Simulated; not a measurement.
# B_i (6-fold void) in B (R-3m), charge 0, part 2 of 2

Wanted: the geometry of B_i (6-fold void) at charge 0 in B (R-3m), and the states that it brings. We take a cell of 96 host atoms with 1 B put in.

Plane-wave PAW DFT, LDA; relaxation and single points of a defect supercell.

So far. Step 2 (Geometry, LDA): Among the atoms that came to bonding distance: B7–B97 1.69 Å (from 2.10); B8–B97 1.60 Å (from 2.10); B9–B97 1.60 Å (from 2.10).

### 3. Single point

Level of this step: plane-wave PAW DFT, LDA; single point of a neutral defect supercell on the structure relaxed with LDA.

Defect states can disperse in a cell of this size, so the energy is taken again at a 2×2×2 shifted mesh, on the relaxed structure. This run also reports how far each state near the gap is spread, and the spin density at the nuclei.

The sampling is now a 2×2×2 shifted mesh.

Input file q0_M1.point/input.yaml:

```yaml
crystal:
  checkpoint: "../q0_M1.relax.run"
  host: checkpoint
basis:
  ecutwfc: 420
  xc_grid: 2
hamiltonian:
  xc: lda
kpoints:
  mp_grid: { grid: [2, 2, 2], shift: [0.5, 0.5, 0.5] }
magnetization:
  spin_polarized: true
  initial_magnetization: 1
  spin_locking: { lock_magnetization: hard }
scf:
  occupations: { method: fermi_dirac, width: 0.01 }
  max_iter: 60
output:
  forces: true
  eigenvalues: true
  charged_corrections:
    epsilon: [10.08, 10.08, 7.58]
    static_epsilon: [10.24, 10.24, 7.62]
    defect_position: [0.25, 0.25, 0.25]
  eigenstates: { localisation: true }
  populations: true
  efg: {}
checkpoint:
  write: "../q0_M1.point.run"
  compress: false
  write_wavefunctions: false
  write_every: 100000
```

Launch:

```
dft run input.yaml --threads 4 --pin off --max-ram 6594MiB --backend cpu --events-out ev --progress --plain --runs-dir out
```

Numbers of over 12 decimals in the logs are rounded to 6 here.

Log:

```text
[...]
crystal.checkpoint: the structure is that of <dir>, a `relax` run, at its step 20: its result, under lda at a charge of 0 e; 97 atoms read, 1 with a starting moment; this run starts in the magnetic order that was found there; [...]
[...]
Crystal: 97 atoms, lattice volume = 670.760 Å³
Basis set: ecut = 420 eV, 13155 PW (Γ), exchange–correlation on 144×144×144 points (8 copies of the dense FFT grid, shifted against one another)
Bands: 243, of which v1, the nominal top of the filled ones, is band 146 counted from 1 (145 counted from 0)
Symmetry: 1 space group operations
[...]
k-points: 4 of 8 (time reversal used)
[...]
Starting moments: Σ|m| = 1 μB on 1 of 97 sites
[...]
SCF iter   1: F=—  HF=-14565.465899 eV  |F-HF|=—  |Δ(HF+E_count)|=         —  Δρ=5.18e-2 (↑5.18e-2 ↓5.17e-2)  dr2=1.06e2  dr2_m=6.05e-2  M=1.000 μB ∫|m|=1.023 μB  β_m=0.30  ethr=3.10e-3  ⟨swp⟩=7.1  Hψ=8650  notcnv=0  defer=646
[...]
SCF iter  10: F=-14522.869198 eV  HF=-14522.869198 eV  |F-HF|=5.60e-8  |Δ(HF+E_count)|=   6.54e-8  Δρ=1.05e-6 (↑1.05e-6 ↓1.00e-6)  dr2=7.47e-8  dr2_m=1.16e-10  M=1.000 μB ∫|m|=1.048 μB  ethr=3.44e-11  ⟨swp⟩=16.5  Hψ=12472  notcnv=0
SCF 1 converged in 10 iterations: F = -14522.869198 eV  dr2 = 7.47e-8
[...]
SCF converged after 10 iterations
[...]
Magnetization: 1.0000 μB (146.0000 up, 145.0000 down)
Absolute magnetization: 1.0502 μB (∫|ρ↑−ρ↓|, with the PAW one-centre terms)
[...]
Per-site moments (μB) at R_I (Å): [(0.00739432, 0.686055), (0.00539871, 0.694502), (0.0059435, 0.682260), [... 94 left out ...]
Free energy (F): -14522.869198 eV
[...]
Internal energy: -14522.869198 eV  (E = F + TS)
E sigma→0 (E₀):  -14522.869198 eV
Fermi energy:    10.148980 (↑ 10.284758, ↓ 9.722086) eV
[...]
--- Forces (eV/Å), atoms counted from 1 ---
  atom   1  B     -0.03753176    -0.07541819    -0.25264429
  atom   2  B      0.00389057     0.04701529    -0.21825185
  [... 4 atoms left out ...]
  atom   7  B      0.01645344     0.02297429     0.02289876
  atom   8  B     -0.00714693     0.07588212    -0.09716551
  atom   9  B     -0.06114157    -0.07592588    -0.10574470
  atom  10  B      0.16611805     0.07153758    -0.01359621
  atom  11  B     -0.19168508     0.07857130    -0.01765667
  atom  12  B      0.00078295    -0.22774196    -0.04214324
  [... 17 atoms left out ...]
  atom  30  B      0.17716852     0.23091829     0.19885732
  [... 19 atoms left out ...]
  atom  50  B      0.08311383    -0.11941650    -0.23468839
  [... 3 atoms left out ...]
  atom  54  B     -0.15954504     0.18828970     0.21946203
  [... 42 atoms left out ...]
  atom  97  B      0.14017034    -0.27705225     0.28479412
  max |Σ_I F_I| component: 6.54e-5 eV/Å
--- PAW observables at the nuclei: V_zz in 10²¹ V/m², potentials from the cell's mean, atoms counted from 1 ---
  [... 12 lines on atoms farther from the defect left out ...]
  atom   7  B  V_zz =    -0.612116   η = 0.7336   by run symmetry: allowed
            electrostatic potential = -326.024008 V   contact ρ = 475.387899 e/Å³   contact ρ_s (e/Å³): all electrons -0.031834, valence -0.034320
  atom   8  B  V_zz =    -1.517034   η = 0.0303   by run symmetry: allowed
[...]
atom   9  B  V_zz =    -1.018158   η = 0.8024   by run symmetry: allowed
[...]
atom  10  B  V_zz =    +0.689883   η = 0.5530   by run symmetry: allowed
[...]
atom  11  B  V_zz =    +0.693134   η = 0.6087   by run symmetry: allowed
[...]
atom  12  B  V_zz =    +1.061156   η = 0.3740   by run symmetry: allowed
[...]
atom  30  B  V_zz =    -1.543328   η = 0.6728   by run symmetry: allowed
[...]
atom  50  B  V_zz =    -1.030182   η = 0.4600   by run symmetry: allowed
[...]
atom  54  B  V_zz =    -1.593312   η = 0.6232   by run symmetry: allowed
[...]
atom  97  B  V_zz =    -2.978605   η = 0.8505   by run symmetry: allowed
[...]
--- Band table (eV; the first three rows and the last of 8) ---
[...]
[... further k-points left out ...]
--- Löwdin populations: 97 sites ---
  site symbol       q [e]    m [muB]
     0      B      3.0322     0.0208
     1      B      3.0249     0.0124
  [... 4 atoms left out ...]
     6      B      2.9608    -0.0030
     7      B      3.0758    -0.0010
     8      B      2.9737    -0.0004
     9      B      2.9549     0.0141
    10      B      2.9488     0.0114
    11      B      2.8945     0.0014
  [... 17 atoms left out ...]
    29      B      3.0037     0.0012
  [... 19 atoms left out ...]
    49      B      3.0089     0.0038
  [... 3 atoms left out ...]
    53      B      2.9963     0.0020
  [... 42 atoms left out ...]
    96      B      2.9270     0.5962
  spilling = 0.006516 (of n_electrons = 291.000000)
```

Elapsed: 1.8 min, on 4 threads of Arm Neoverse V2, shared host; peak memory 3.7 GiB; 6.8 min of CPU time.

Under LDA at a 2×2×2 shifted mesh the largest force component on this structure is 0.37 eV/Å, so it isn't at rest in these settings.

States next to the filling edge at the first k-point, on the run's own zero (eigenstates.tsv). The participation number counts the atoms that a state is spread over, of 97; bands count from 0.

| spin | band | energy (eV) | occupation | participation | largest share on | share |
| --- | --- | --- | --- | --- | --- | --- |
| down | 139 | 8.508 | 1.00 | 41.7 | B66 | 0.05 |
| down | 140 | 8.556 | 1.00 | 38.5 | B13 | 0.06 |
| down | 141 | 8.579 | 1.00 | 43.0 | B29 | 0.04 |
| down | 142 | 8.820 | 1.00 | 35.8 | B8 | 0.07 |
| down | 143 | 8.944 | 1.00 | 46.4 | B8 | 0.07 |
| down | 144 | 9.185 | 1.00 | 58.0 | B20 | 0.03 |
| down | 145 | 10.259 | 0.00 | 18.3 | B97 | 0.22 |
| down | 146 | 10.711 | 0.00 | 43.8 | B97 | 0.07 |
| down | 147 | 10.956 | 0.00 | 87.8 | B67 | 0.02 |
| down | 148 | 11.041 | 0.00 | 68.2 | B82 | 0.03 |
| down | 149 | 11.066 | 0.00 | 80.9 | B12 | 0.03 |
| up | 140 | 8.539 | 1.00 | 44.7 | B13 | 0.05 |
| up | 141 | 8.564 | 1.00 | 46.8 | B15 | 0.04 |
| up | 142 | 8.762 | 1.00 | 30.4 | B97 | 0.08 |
| up | 143 | 8.910 | 1.00 | 59.6 | B8 | 0.04 |
| up | 144 | 9.176 | 1.00 | 56.0 | B20 | 0.03 |
| up | 145 | 9.742 | 1.00 | 8.6 | B97 | 0.33 |
| up | 146 | 10.650 | 0.00 | 38.2 | B97 | 0.09 |
| up | 147 | 10.943 | 0.00 | 87.6 | B67 | 0.02 |
| up | 148 | 11.021 | 0.00 | 67.9 | B82 | 0.03 |
| up | 149 | 11.052 | 0.00 | 81.7 | B12 | 0.03 |
| up | 150 | 11.151 | 0.00 | 79.1 | B46 | 0.03 |

Under LDA at the first k-point of a 2×2×2 shifted mesh, the highest filled state is spin up, spread over 9 of 97 atoms, and the lowest empty one, 0.52 eV above it, is spin down, spread over 18 of 97 atoms.

Valence electrons by atom (Löwdin), nearest atoms first, with the excess over far atoms of the same element, which can also hold differences between inequivalent host sites (the log counts sites from 0):

| atom | distance from the centre (Å) | electrons | excess |
| --- | --- | --- | --- |
| B97 | 0.81 | 2.927 | -0.056 |
| B12 | 2.08 | 2.894 | -0.089 |
| B8 | 2.10 | 3.076 | 0.092 |
| B10 | 2.11 | 2.955 | -0.029 |
| B11 | 2.12 | 2.949 | -0.035 |
| B7 | 2.16 | 2.961 | -0.023 |
| B9 | 2.27 | 2.974 | -0.010 |
| B30 | 2.38 | 3.004 | 0.020 |

The largest moments in the atoms' spheres: B97 0.18, B10 0.01, B11 0.01, B81 0.01, B1 0.01, B9 0.01 μB.

Contact couplings A = (2/3) μ0 ge μB gN μN ρs / (2S h), for each element's most abundant magnetic isotope:

| atom | isotope | distance from the centre (Å) | contact spin density (e/Å³) | A (MHz) |
| --- | --- | --- | --- | --- |
| B97 | 11B | 0.81 | 1.94 | 413.2 |
| B9 | 11B | 2.27 | 0.0978 | 20.8 |
| B11 | 11B | 2.12 | 0.0764 | 16.2 |
| B50 | 11B | 2.47 | 0.0750 | 15.9 |
| B10 | 11B | 2.11 | 0.0742 | 15.8 |
| B54 | 11B | 2.46 | 0.0620 | 13.2 |
| B16 | 11B | 2.68 | 0.0467 | 9.9 |
| B26 | 11B | 2.50 | 0.0429 | 9.1 |
| B17 | 11B | 2.72 | 0.0426 | 9.1 |
| B27 | 11B | 2.61 | 0.0357 | 7.6 |

### 4. A twin run

The first relaxation is repeated from another random start, with a change in its input.

Input file q0_M1.try0/input.yaml:

```yaml
crystal:
  lattice:
    - [4.84088549, 2.79488654, 8.26279512]
    - [-4.84088549, 2.79488654, 8.26279512]
    - [0.0, -5.58977309, 8.26279512]
  atoms:
    - { symbol: B, position: [0.00523546, 0.3271519, 0.00523546] }
    - { symbol: B, position: [0.00523546, 0.00523546, 0.3271519] }
[... 4 atom lines left out ...]
    - { symbol: B, position: [0.11073985, 0.31499138, 0.11073985] }
    - { symbol: B, position: [0.11073985, 0.11073985, 0.31499138] }
    - { symbol: B, position: [0.31499138, 0.11073985, 0.11073985] }
    - { symbol: B, position: [0.18500862, 0.38926015, 0.38926015] }
    - { symbol: B, position: [0.38926015, 0.18500862, 0.38926015] }
    - { symbol: B, position: [0.38926015, 0.38926015, 0.18500862] }
[... 13 atom lines left out ...]
    - { symbol: B, position: [0.00523546, 0.50523546, 0.3271519] }
    - { symbol: B, position: [0.3271519, 0.50523546, 0.00523546] }
[... 2 atom lines left out ...]
    - { symbol: B, position: [0.49476454, 0.99476454, 0.1728481] }
[... 18 atom lines left out ...]
    - { symbol: B, position: [0.50523546, 0.3271519, 0.00523546] }
[... 3 atom lines left out ...]
    - { symbol: B, position: [0.99476454, 0.1728481, 0.49476454] }
[... 43 atom lines left out ...]
    - { symbol: B, position: [0.25, 0.25, 0.25] }
  host:
    repeats: [2, 2, 2]
    atoms:
      - { symbol: B, position: [0.01047092, 0.6543038, 0.01047092] }
      - { symbol: B, position: [0.01047092, 0.01047092, 0.6543038] }
      # ... 10 more atoms of the perfect host
basis:
  ecutwfc: 420
  xc_grid: 2
hamiltonian:
  xc: lda
kpoints:
  mp_grid: { grid: [1, 1, 1] }
magnetization:
  spin_polarized: true
  initial_magnetization: 1
  spin_locking: { lock_magnetization: hard }
scf:
  occupations: { method: fixed }
  max_iter: 60
output:
  forces: true
  charged_corrections:
    epsilon: [10.08, 10.08, 7.58]
    static_epsilon: [10.24, 10.24, 7.62]
    defect_position: [0.25, 0.25, 0.25]
relax:
  f_tol: 0.02
  max_steps: 40
  random_displacement: { seed: 9209, amplitude: 0.3 }
```

Log:

```text
[...]
Crystal: 97 atoms, lattice volume = 670.760 Å³
Basis set: ecut = 420 eV, 13155 PW (Γ), exchange–correlation on 144×144×144 points (8 copies of the dense FFT grid, shifted against one another)
Bands: 243, of which v1, the nominal top of the filled ones, is band 146 counted from 1 (145 counted from 0)
Symmetry: 1 space group operations
k-points: 1
[...]
Starting moments: Σ|m| = 1 μB on 97 of 97 sites
[...]
SCF iter   1: F=—  HF=-14498.606865 eV  |F-HF|=—  |Δ(HF+E_count)|=         —  Δρ=7.18e-2 (↑7.17e-2 ↓7.18e-2)  dr2=2.10e2  dr2_m=1.30e-2  M=1.000 μB ∫|m|=1.001 μB  β_m=0.30  ethr=3.10e-3  ⟨swp⟩=5.0  Hψ=1930  notcnv=0  defer=186
[...]
SCF iter  11: F=-14422.613326 eV  HF=-14422.613328 eV  |F-HF|=1.50e-6  |Δ(HF+E_count)|=   1.60e-7  Δρ=5.44e-6 (↑5.44e-6 ↓5.25e-6)  dr2=2.16e-6  dr2_m=2.70e-9  M=1.000 μB ∫|m|=1.103 μB  ethr=3.44e-9  ⟨swp⟩=3.0  Hψ=1044  notcnv=0
SCF 1 converged in 11 iterations: F = -14422.613326 eV  dr2 = 2.16e-6
[...]
relax step   1: F+E_penalty+E_count = -14422.61332626 eV  Δ(F+E_penalty+E_count) = +0.000e0 eV  max|allowed force component| = 2.550e1 eV/Å  Δτ_max = 0.0000 Å  (11 SCF iters, dr2 threshold 1.00e-5 eV, accepted)
[...]
relax step   2: F+E_penalty+E_count = -14479.25753548 eV  Δ(F+E_penalty+E_count) = -5.664e1 eV  max|allowed force component| = 9.715e0 eV/Å  Δτ_max = 0.1960 Å  (9 SCF iters, dr2 threshold 1.00e-4 eV, accepted)
[...]
relax step   5: F+E_penalty+E_count = -14520.02695076 eV  Δ(F+E_penalty+E_count) = -1.010e0 eV  max|allowed force component| = 1.440e0 eV/Å  Δτ_max = 0.2000 Å  (7 SCF iters, dr2 threshold 8.93e-5 eV, accepted)
[...]
relax step  10: F+E_penalty+E_count = -14521.40786893 eV  Δ(F+E_penalty+E_count) = -8.940e-3 eV  max|allowed force component| = 9.686e-2 eV/Å  Δτ_max = 0.0139 Å  (5 SCF iters, dr2 threshold 1.83e-5 eV, accepted)
[...]
relax step  15: F+E_penalty+E_count = -14521.41281600 eV  Δ(F+E_penalty+E_count) = -7.221e-10 eV  max|allowed force component| = 1.733e-2 eV/Å  Δτ_max = 0.0000 Å  (2 SCF iters, accepted)
NSCF: frozen V_eff on 1 k-points
[...]
SCF converged after 2 iterations
Magnetization: 1.0000 μB (146.0000 up, 145.0000 down)
Absolute magnetization: 1.0899 μB (∫|ρ↑−ρ↓|, with the PAW one-centre terms)
[...]
Per-site moments (μB) at R_I (Å): [(0.00842851, 0.686002), (0.00906826, 0.681972), (0.00851458, 0.694422), [... 94 left out ...]
Free energy (F): -14521.412816 eV
[...]
Internal energy: -14521.412816 eV  (E = F + TS)
E sigma→0 (E₀):  -14521.412816 eV
Fermi energy:    9.739798 (↑ 9.739798, ↓ 9.284598) eV
[...]
--- Forces (eV/Å), atoms counted from 1 ---
  atom   1  B      0.00224554     0.00587513     0.00019649
  atom   2  B      0.00656409     0.00182563    -0.00127082
  [... 4 atoms left out ...]
  atom   7  B     -0.00045115     0.00774025     0.00240896
  atom   8  B      0.00562242    -0.01073149     0.00857269
  atom   9  B      0.00288889    -0.00408260    -0.00610835
  atom  10  B     -0.00198220    -0.00247162     0.00091403
  atom  11  B      0.00093917    -0.00091958    -0.00155966
  atom  12  B      0.00015108     0.00043482    -0.00173751
  [... 3 atoms left out ...]
  atom  16  B      0.00590625    -0.00860652     0.00060831
  [... 11 atoms left out ...]
  atom  28  B      0.00291061    -0.00928890     0.00044494
  [... 24 atoms left out ...]
  atom  53  B     -0.00155373     0.00110246    -0.00025471
  [... 43 atoms left out ...]
  atom  97  B     -0.00824336     0.01732863    -0.00444525
  max |Σ_I F_I| component: 6.68e-6 eV/Å
--- Band table (eV) ---
[...]
--- Relaxed structure (15 steps of the walk, 15 accepted, 0 SCFs on fresh bases) ---
  F+E_penalty+E_count = -14521.41281600 eV   max|allowed force component| = 1.733e-2 eV/Å
  atoms:
    - { symbol: B, position: [-0.000349, 0.323743, 0.012425] }
    - { symbol: B, position: [-0.005127, 0.004878, 0.330356] }
    [... 4 atoms left out ...]
    - { symbol: B, position: [0.083835, 0.316587, 0.132259] }
    - { symbol: B, position: [0.070220, 0.127919, 0.322804] }
    - { symbol: B, position: [0.356635, 0.096349, 0.105694] }
    - { symbol: B, position: [0.183750, 0.385704, 0.387733] }
    - { symbol: B, position: [0.400580, 0.181786, 0.381734] }
    - { symbol: B, position: [0.398609, 0.379291, 0.185039] }
    [... 3 atoms left out ...]
    - { symbol: B, position: [0.174114, 0.479699, 1.005998] }
    [... 11 atoms left out ...]
    - { symbol: B, position: [0.173170, 1.010825, 0.472983] }
    [... 24 atoms left out ...]
    - { symbol: B, position: [0.974629, 0.174322, 0.506802] }
    [... 43 atoms left out ...]
    - { symbol: B, position: [0.222310, 0.194592, 0.235939] }
```

The job ended after 88 s (4 threads; peak memory 1.1 GiB; 5.7 min of CPU time).

The change under test: another random start. Keys that steer the run, such as step limits, occupations and the start, can differ too, as the input shows.

The steps of the relaxation:

| step | energy less that of the first step (eV) | largest force component (eV/Å) |
| --- | --- | --- |
| 1 | 0.0000 | 25.4957 |
| 2 | -56.6442 | 9.7153 |
| 3 | -90.4938 | 3.9036 |
| 4 | -96.4035 | 1.0800 |
| 5 | -97.4136 | 1.4398 |
| 6 | -98.1821 | 1.5321 |
| 7 | -98.6420 | 0.4922 |
| 8 | -98.7532 | 0.2852 |
| 9 | -98.7856 | 0.2332 |
| 10 | -98.7945 | 0.0969 |
| 11 | -98.7979 | 0.0405 |
| 12 | -98.7987 | 0.0394 |
| 13 | -98.7991 | 0.0328 |
| 14 | -98.7995 | 0.0173 |
| 15 | -98.7995 | 0.0173 |

The atoms that moved most (Å, from the sites as typed, ahead of the random displacement, the mean shift of all atoms taken out):

| atom | dx | dy | dz | length |
| --- | --- | --- | --- | --- |
| B97 | 0.098 | -0.150 | -0.783 | 0.803 |
| B8 | -0.315 | -0.106 | -0.109 | 0.350 |
| B9 | 0.235 | 0.108 | 0.203 | 0.329 |
| B59 | -0.150 | -0.209 | -0.030 | 0.258 |
| B7 | -0.174 | -0.188 | -0.012 | 0.256 |
| B30 | 0.205 | 0.074 | 0.064 | 0.227 |
| B28 | -0.112 | 0.171 | -0.025 | 0.206 |
| B17 | 0.154 | 0.120 | 0.061 | 0.204 |

With the change (another random start) the relaxation ends 0.000 eV above the first, level with it.

From the caveats of place-levels on the LDA run of this state at a 2×2×2 shifted mesh, each cut to its opening words:

- charge 0 (1 μB): its sublattices stand up to 0.0126 Å off the host's, which by the two runs' forces adds about -0.11 eV to its energy against the host's, and moves the band [...]
- charge 0 (1 μB): its displacements don't fall off away from the defect: farther atoms stand 0.051 Å off the host's places
- charge 0 (1 μB): it set out from the moments of a save, which an earlier run chose

The relaxation ends 1019 meV an atom lower than the displaced start, with a largest force component of 0.017 eV/Å.

### 5. Outcome

| Quantity | Value |
| --- | --- |
| charge | 0 |
| total moment | 1.00 μB, locked in the input |
| energy gained in the first finished relaxation of this state as set up | 9.83 eV, from the start as set up |
| largest displacement from the places given at the start | 0.80 Å |
| neighbours of B97 | B 1.60, B 1.60, B 1.69, B 2.09, B 2.52, B 2.52 Å |
| highest filled state at the first k-point | spin up, spread over 9 of 97 atoms |
| lowest empty state at the first k-point | 0.52 eV above it, spin down, spread over 18 of 97 atoms |

**Reading.** At charge 0 the cell relaxes by 9.83 eV from its start (a figure that depends in part on that start) in its first finished relaxation; after the last one (LDA) atoms stand up to 0.80 Å from the places given at the start; at the first k-point the highest filled state is spread over 9 of 97 atoms and the lowest empty one lies 0.52 eV above it. place-levels (LDA) holds charge 0 at 1 μB. The energy fell by 9.828 eV from the randomly displaced start; against the sites as typed, B97 ends farthest off, by 0.80 Å, once the mean shift is taken out. B97 ends 0.81 Å from where it was put, so the defect's name tells the start alone. With the change (another random start) the relaxation ends 0.000 eV above the first, level with it. Keep in mind: LDA makes the gap too small and tends to spread out bound carriers; force components of up to 0.37 eV/Å remain in a run at the final settings.

[Logs are printed without paths, hosts, clocks, repeated set-up lines and the standing remarks that a program may print on its own settings, such as how far it seeks lower states.]

[Hosts, paths, dates, database ids (printed as entryN), source tags and the programs' standing remarks are cut or masked in the printed files.]

[A defect's name tells the site on which it was built; relaxed atoms can leave that site.]

[For some hosts the program warned that the k-mesh of the response run may be too coarse for force constants and the static dielectric constant; such warnings are not shown here.]
